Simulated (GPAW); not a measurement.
The Al K edge of atom 2 in AlWO4 (Cmmm), with 6 O at 1.89 Å (octahedral, site symmetry mmm), was computed in 2 ways: excited-electron core hole (neutral cell) and no core hole. Program and functional: GPAW, LDA, without spin-orbit coupling, Gaussian full width 0.9 eV up to 4 eV, rising linearly to 3.5 eV at 25 eV; cells of 6 and 30 atoms (the run without a hole in the smaller).

Each run is counted from its own lowest empty level or Fermi level and scaled to a mean of 1 over its first 20 eV.

```csv
E (eV),run 1,run 2
-2.0,0.00,0.00
-1.5,0.00,0.00
-1.0,0.00,0.00
-0.5,0.02,0.01
0.0,0.11,0.07
0.5,0.21,0.15
1.0,0.18,0.15
1.5,0.09,0.08
2.0,0.04,0.03
2.5,0.01,0.01
3.0,0.01,0.00
3.5,0.03,0.00
4.0,0.23,0.03
4.5,0.66,0.11
5.0,0.91,0.23
5.5,1.17,0.27
6.0,1.81,0.23
6.5,2.01,0.23
7.0,1.58,0.35
7.5,1.64,0.48
8.0,2.29,0.51
8.5,3.01,0.48
9.0,3.25,0.47
9.5,2.95,0.58
10.0,2.54,0.78
10.5,2.19,0.99
11.0,1.83,1.27
11.5,1.48,1.71
12.0,1.17,2.27
12.5,0.91,2.73
13.0,0.70,2.96
13.5,0.56,2.98
14.0,0.50,2.84
14.5,0.48,2.59
15.0,0.50,2.23
15.5,0.52,1.84
16.0,0.52,1.52
16.5,0.52,1.31
17.0,0.51,1.20
17.5,0.51,1.15
18.0,0.52,1.15
18.5,0.52,1.15
19.0,0.51,1.15
19.5,0.48,1.12
20.0,0.44,1.06
20.5,0.40,0.98
21.0,0.37,0.87
21.5,0.34,0.77
22.0,0.31,0.68
22.5,0.29,0.59
23.0,0.28,0.53
23.5,0.28,0.47
24.0,0.28,0.44
24.5,0.30,0.42
25.0,0.32,0.41
25.5,0.35,0.41
26.0,0.39,0.43
26.5,0.44,0.45
27.0,0.49,0.48
27.5,0.55,0.52
28.0,0.60,0.57
28.5,0.65,0.62
29.0,0.70,0.69
29.5,0.72,0.75
30.0,0.73,0.82
30.5,0.72,0.87
31.0,0.70,0.91
31.5,0.67,0.92
32.0,0.63,0.93
```

Q: Which run is which?

Run 1: excited-electron core hole (neutral cell) (area from −2 to 6 eV 2.3, main maxima 0.7 eV (0.21), 6.4 eV (2.05) and 8.9 eV (3.26)). Run 2: no core hole (area from −2 to 6 eV 0.6, main maxima 0.7 eV (0.16) and 13.3 eV (2.99)). With each curve scaled to its own mean, the area from −2 to 6 eV with the hole is 2.3 against 0.6, and the centre of weight from −1 to 20 eV moves by -3.6 eV: the hole pulls the absorber's empty states down.

Measured cost of the runs behind these results (GPAW, LDA, AlWO4, cutoff 500 eV), all on 4 MPI ranks of Arm Neoverse V2, shared host:

| run | atoms | k-mesh | spectrum's k-mesh | empty bands | core hole | wall time |
| --- | --- | --- | --- | --- | --- | --- |
| SCF | 6 | 6×6×9 | – | – | – | 14 s |
| core-level spectrum | 6 | 8×8×12 | 7×7×11 | 44 | – | 3.6 min |
| core-level spectrum | 30 | 4×4×4 | 5×5×5 | 204 | XCH | 21 min |

[Banner, clock and machine lines of the logs are left out without a mark of their own.]

[Logs are printed without paths, hosts, clocks, repeated set-up lines and the standing remarks that a program may print on its own settings, such as how far it seeks lower states.]

[Hosts, paths, dates, database ids (printed as entryN), source tags and the programs' standing remarks are cut or masked in the printed files.]

[Lists of maxima count a maximum above −3 eV only where it reaches 4 % of the highest in the window and stands out from its surroundings by 2 % of it (1.5 % where it reaches 55 %); shoulders and weaker maxima are passed over, and of the rest the first, up to two pre-edge ones and the few strongest are named.]
